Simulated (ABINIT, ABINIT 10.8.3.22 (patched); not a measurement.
**How the form of the self-energy moves the gap of InP (F-43m)**

How much does the gap of InP (F-43m) depend on the approximation to the self-energy?

Method: LDA and many-body steps on it, plane waves, in ABINIT 10.8.3.22 (patched build).

Most raw output is cut from this account.

The database entry behind the starting cell differs from later determinations by our own check (0.1 to 0.3 % short, probably kX units), so it need not match the best structure at ambient conditions.

## Step 1: The structure

It takes space group F-43m (No. 216, cubic). Conventional cell: a = 5.861 Å, b = 5.861 Å, c = 5.861 Å, α = 90.00°, β = 90.00°, γ = 90.00°. Nearest to In lie 4 P at 2.54 Å. Nearest to P lie 4 In at 2.54 Å. Farther neighbours are not listed.

As a file:

```cif
data_structure
_symmetry_space_group_name_H-M 'F-43m'
_symmetry_Int_Tables_number 216
_cell_length_a 5.8610
_cell_length_b 5.8610
_cell_length_c 5.8610
_cell_angle_alpha 90.000
_cell_angle_beta 90.000
_cell_angle_gamma 90.000
_cell_volume 201.33
loop_
_atom_site_label
_atom_site_type_symbol
_atom_site_symmetry_multiplicity
_atom_site_Wyckoff_symbol
_atom_site_fract_x
_atom_site_fract_y
_atom_site_fract_z
_atom_site_occupancy
In1 In 4 a 0.00000 0.00000 0.00000 1
P1 P 4 d 0.25000 0.25000 0.75000 1
```

The cell and positions come from the Crystallography Open Database and are kept as given unless a step says otherwise.

## Step 2: Empty states on the mesh, 4×4×4 mesh, 51 bands

This step: ABINIT 10.8.3.22 (patched build); DFT, LDA, plane waves, norm-conserving pseudopotentials.

The sums over transitions need many empty states on a uniform mesh; this step solves for them.

Input file run.abi:

```
acell 3*1.0 Angstrom
rprim 
  0.000000000000 2.930500000000 2.930500000000
  2.930500000000 -0.000000000000 2.930500000000
  2.930500000000 2.930500000000 0.000000000000
ntypat 2
znucl 49 15
natom 2
typat 1 2
xred 
  0.000000000000 0.000000000000 0.000000000000
  0.250000000000 0.250000000000 0.250000000000
pp_dirpath "pseudos"
pseudos "In.upf, P.upf"
ecut 31
ngkpt 4 4 4
nshiftk 1
shiftk 0 0 0
kptopt 1
chksymbreak 0
iscf -2
irdden 1
istwfk *1
nband 51
nbdbuf 4
tolwfr 1e-09
nstep 60
prtvol 0
indata_prefix "in"
outdata_prefix "out"
tmpdata_prefix "tmp"
```

Command:

```bash
$ abinit run.abi > log
```

It took 34 s on 1 MPI rank of Intel Xeon Platinum 8259CL at 2.50GHz (Skylake/Cascade Lake), shared host; peak memory 0.08 GiB.

This step gave:

```yaml
gap: 0.4833 eV
k_of_the_valence_top: 0, 0, 0
k_of_the_conduction_bottom: 0, 0, 0
least_direct_gap: 0.4833 eV
k_points_computed: 8
lowest_point_of_the_top_converged_band_above_the_valence_top: 38.78 eV
```

On this mesh the gap is 0.483 eV.

The density comes from a self-consistent run that is not shown.

## Step 3: Screening, 4×4×4 mesh, 47 bands, screening to 122.5 eV

The RPA dielectric matrix is built and inverted for each q.

This step: RPA screening on LDA, plane waves, norm-conserving pseudopotentials.

Edit run.abi of step 2 so:

```diff
@@ -20,10 +20,11 @@
 chksymbreak 0
-iscf -2
-irdden 1
 istwfk *1
-nband 51
-nbdbuf 4
-tolwfr 1e-09
-nstep 60
-prtvol 0
+occopt 1
+irdwfk 1
+optdriver 3
+nband 47
+ecuteps 4.5
+inclvkb 2
+awtr 1
+symchi 1
 indata_prefix "in"
```

Command:

```bash
$ abinit run.abi > log
```

Run time: 27 s. Hardware: 1 MPI rank; peak memory 0.2 GiB.

This step gave:

```
ε∞ with local fields, on this mesh, along the program's q direction : 105.0
the same without local fields                                       : 111.7
plasma frequency                                                    : 22.21 eV
plane waves in the screening matrix                                 : 169
```

Local fields lower ε∞ by 6 %. The value itself is an artefact of the mesh, where one narrow direct gap carries too much weight.

## Step 4: G0W0, Godby-Needs plasmon pole

The self-energy is evaluated for the states that the input lists, and the levels follow from it, in one-shot runs by the linearised quasiparticle equation.

This step: G0W0 on LDA, plane waves, norm-conserving pseudopotentials.

Edit run.abi of step 3 so:

```diff
@@ -23,8 +23,15 @@
 irdwfk 1
-optdriver 3
+optdriver 4
 nband 47
+gwcalctyp 0
+ecutsigx 31
+symsigma 1
+nkptgw 1
+kptgw 
+  0.0000000000 0.0000000000 0.0000000000
+bdgw 
+  7 13
 ecuteps 4.5
-inclvkb 2
-awtr 1
-symchi 1
+irdscr 1
+ppmodel 1
 indata_prefix "in"
```

Command:

```bash
$ abinit run.abi > log
```

Wall time 7.6 s (1 MPI rank); peak memory 0.21 GiB.

Numbers from this step:

| Property | Result |
| --- | --- |
| G0W0 gap on the points computed | 0.9470 eV |
| starting gap on the mesh | 0.4833 eV |
| k of the valence top | 0, 0, 0 |
| k of the conduction bottom | 0, 0, 0 |
| Z at the valence top | 0.772 |
| Z at the conduction bottom | 0.785 |
| least direct G0W0 gap on the computed points | 0.9470 eV |

The gap on the mesh goes from 0.48 eV to 0.95 eV, a correction of +0.46 eV.

## Step 5: G0W0, Hybertsen-Louie plasmon pole

Edit run.abi of step 4 so:

```diff
@@ -35,3 +35,3 @@
 irdscr 1
-ppmodel 1
+ppmodel 2
 indata_prefix "in"
```

Command:

```bash
$ abinit run.abi > log
```

Elapsed: 8.3 s, on 1 MPI rank; peak memory 0.21 GiB.

Numbers from this step:

| Property | Result |
| --- | --- |
| G0W0 gap on the points computed | 0.9590 eV |
| starting gap on the mesh | 0.4833 eV |
| k of the valence top | 0, 0, 0 |
| k of the conduction bottom | 0, 0, 0 |
| Z at the valence top | 0.825 |
| Z at the conduction bottom | 0.831 |
| least direct G0W0 gap on the computed points | 0.9590 eV |

Against G0W0 in ABINIT (4×4×4 mesh, 47 bands, screening to 122.5 eV, Godby-Needs plasmon pole), the gap moves by +0.012 eV.

## Step 6: G0W0, von der Linden-Horsch plasmon pole

Edit run.abi of step 5 so:

```diff
@@ -35,3 +35,3 @@
 irdscr 1
-ppmodel 2
+ppmodel 3
 indata_prefix "in"
```

Command:

```bash
$ abinit run.abi > log
```

Elapsed: 5.3 s, on 1 MPI rank; peak memory 0.21 GiB.

Numbers from this step:

- G0W0 gap on the points computed: 0.9190 eV
- starting gap on the mesh: 0.4833 eV
- k of the valence top: 0, 0, 0
- k of the conduction bottom: 0, 0, 0
- least direct G0W0 gap on the computed points: 0.9190 eV

Against G0W0 in ABINIT (4×4×4 mesh, 47 bands, screening to 122.5 eV, Godby-Needs plasmon pole), the gap moves by −0.028 eV.

## Step 7: G0W0, Engel-Farid plasmon pole

Edit run.abi of step 6 so:

```diff
@@ -35,3 +35,3 @@
 irdscr 1
-ppmodel 3
+ppmodel 4
 indata_prefix "in"
```

Command:

```bash
$ abinit run.abi > log
```

Run time: 5.2 s. Hardware: 1 MPI rank; peak memory 0.21 GiB.

Numbers from this step:

```yaml
g0w0_gap_on_the_points_computed: 0.8790 eV
starting_gap_on_the_mesh: 0.4833 eV
k_of_the_valence_top: 0, 0, 0
k_of_the_conduction_bottom: 0, 0, 0
least_direct_g0w0_gap_on_the_computed_points: 0.8790 eV
```

Against G0W0 in ABINIT (4×4×4 mesh, 47 bands, screening to 122.5 eV, Godby-Needs plasmon pole), the gap moves by −0.068 eV.

## Step 8: One-shot SEX

This step: one-shot SEX on LDA, plane waves, norm-conserving pseudopotentials.

Edit run.abi of step 7 so:

```diff
@@ -25,3 +25,3 @@
 nband 47
-gwcalctyp 0
+gwcalctyp 6
 ecutsigx 31
@@ -35,3 +35,2 @@
 irdscr 1
-ppmodel 4
 indata_prefix "in"
```

Command:

```bash
$ abinit run.abi > log
```

Wall time 3.4 s (1 MPI rank); peak memory 0.19 GiB.

Numbers from this step:

- quasiparticle gap on the points computed: 0.4570 eV
- starting gap on the mesh: 0.4833 eV
- k of the valence top: 0, 0, 0
- k of the conduction bottom: 0, 0, 0
- least direct quasiparticle gap on the computed points: 0.4570 eV

Against G0W0 in ABINIT (4×4×4 mesh, 47 bands, screening to 122.5 eV, Godby-Needs plasmon pole), the gap moves by −0.490 eV.

## Step 9: One-shot COHSEX

This step: one-shot COHSEX on LDA, plane waves, norm-conserving pseudopotentials.

Edit run.abi of step 8 so:

```diff
@@ -25,3 +25,3 @@
 nband 47
-gwcalctyp 6
+gwcalctyp 7
 ecutsigx 31
```

Command:

```bash
$ abinit run.abi > log
```

Wall time 3.4 s (1 MPI rank); peak memory 0.19 GiB.

This step gave:

```yaml
quasiparticle_gap_on_the_points_computed: 1.296 eV
starting_gap_on_the_mesh: 0.4833 eV
k_of_the_valence_top: 0, 0, 0
k_of_the_conduction_bottom: 0, 0, 0
least_direct_quasiparticle_gap_on_the_computed_points: 1.296 eV
```

Against G0W0 in ABINIT (4×4×4 mesh, 47 bands, screening to 122.5 eV, Godby-Needs plasmon pole), the gap moves by +0.349 eV.

## Step 10: One-shot Hartree-Fock

This step: one-shot Hartree-Fock on LDA, plane waves, norm-conserving pseudopotentials.

Edit run.abi of step 9 so:

```diff
@@ -24,4 +24,4 @@
 optdriver 4
-nband 47
-gwcalctyp 7
+nband 13
+gwcalctyp 5
 ecutsigx 31
@@ -33,4 +33,3 @@
   7 13
-ecuteps 4.5
-irdscr 1
+ixc_sigma 40
 indata_prefix "in"
```

Command:

```bash
$ abinit run.abi > log
```

The job ended after 3.1 s (1 MPI rank; peak memory 0.17 GiB).

Numbers from this step:

```yaml
quasiparticle_gap_on_the_points_computed: 6.098 eV
starting_gap_on_the_mesh: 0.4833 eV
k_of_the_valence_top: 0, 0, 0
k_of_the_conduction_bottom: 0, 0, 0
least_direct_quasiparticle_gap_on_the_computed_points: 6.098 eV
```

Against G0W0 in ABINIT (4×4×4 mesh, 47 bands, screening to 122.5 eV, Godby-Needs plasmon pole), the gap moves by +5.151 eV.

## Step 11: The runs together

Times are wall times on 1 MPI rank of Intel Xeon Platinum 8259CL at 2.50GHz (Skylake/Cascade Lake), shared host, good to a factor of about two. A run's time includes the screening step that it read.

```csv
run,mesh,bands,screening cutoff (eV),DFT gap (eV),gap on the mesh (eV),direct (eV),ε∞ used,time
"G0W0, Godby-Needs plasmon pole",4×4×4,47,122.5,0.483,0.947,0.947,105.04,34 s
"G0W0, Hybertsen-Louie plasmon pole",4×4×4,47,122.5,0.483,0.959,0.959,105.04,35 s
"G0W0, von der Linden-Horsch plasmon pole",4×4×4,47,122.5,0.483,0.919,0.919,105.04,32 s
"G0W0, Engel-Farid plasmon pole",4×4×4,47,122.5,0.483,0.879,0.879,105.04,32 s
one-shot SEX,4×4×4,47,122.5,0.483,0.457,0.457,105.04,30 s
one-shot COHSEX,4×4×4,47,122.5,0.483,1.296,1.296,105.04,30 s
one-shot Hartree-Fock,4×4×4,-,-,0.483,6.098,6.098,-,3.1 s
```

## Step 12: Summary of results

```
G0W0, Godby-Needs plasmon pole           : 0.947 eV
G0W0, Hybertsen-Louie plasmon pole       : 0.959 eV
G0W0, von der Linden-Horsch plasmon pole : 0.919 eV
G0W0, Engel-Farid plasmon pole           : 0.879 eV
one-shot SEX                             : 0.457 eV
one-shot COHSEX                          : 1.296 eV
one-shot Hartree-Fock                    : 6.098 eV
known limits                             : not at the basis limit; exchange with frozen shells missing; screening runs away on this mesh; no spin-orbit coupling; coarse k mesh
```

What this shows: G0W0, Hybertsen-Louie plasmon pole: +0.012 eV against G0W0, Godby-Needs plasmon pole. G0W0, von der Linden-Horsch plasmon pole: −0.028 eV against G0W0, Godby-Needs plasmon pole. G0W0, Engel-Farid plasmon pole: −0.068 eV against G0W0, Godby-Needs plasmon pole. One-shot SEX: −0.490 eV against G0W0, Godby-Needs plasmon pole. One-shot COHSEX: +0.349 eV against G0W0, Godby-Needs plasmon pole. One-shot Hartree-Fock: +5.151 eV against G0W0, Godby-Needs plasmon pole. Bare exchange alone opens the gap to 6.10 eV; against G0W0, correlation takes back 5.15 eV. Static COHSEX lies above G0W0: it lacks the factor Z and overstates the Coulomb hole of the filled states. Bands and cutoff are finite, so the gap is not at the basis limit. The miss can reach some tenths of an eV and take either sign; the mesh is an error of its own. In the G0W0 runs levels were corrected at 1 k point alone, so a gap called «on the mesh» is the least over those, and an edge elsewhere would be missed. The 4×4×4 mesh is coarse for this cell, which bears on the long-range parts of exchange and screening. The norm-conserving file of at least one element keeps a d shell over frozen s and p shells of the same row. Exchange with those shells is missing from the self-energy, an error of 0.3 to 0.9 eV in cases checked, whose sign depends on which edge lies on those atoms. For the LDA start: On this mesh the RPA ε∞ passes 90, more than nearly any semiconductor shows; a coarse mesh does this where one point with a narrow direct gap carries much weight. The screening is then too strong, and the G0W0 gap should not be taken as the material's. The many-body steps are scalar-relativistic: spin-orbit coupling is not in them.

[Paths, hosts, dates, memory and timing lines, banners, echoed tables and standing remarks are left out of the program output.]

[Logs are printed without paths, hosts, clocks, repeated set-up lines and the standing remarks that a program may print on its own settings, such as how far it seeks lower states.]

[Runs of the session that timed out or met a known fault of the program may be left out.]

[Hosts, paths, dates, database ids (printed as entryN), source tags and the programs' standing remarks are cut or masked in the printed files.]

[G0W0 gaps are taken among the corrected bands and points alone; a level outside them can change the order at an edge.]

[Where the unnamed code stands beside ABINIT at settings called matched, ABINIT's density can come from a denser mesh and the files from another edition; pairs whose starting gaps differed by over 0.03 eV were left out, so agreement reads better than it is.]
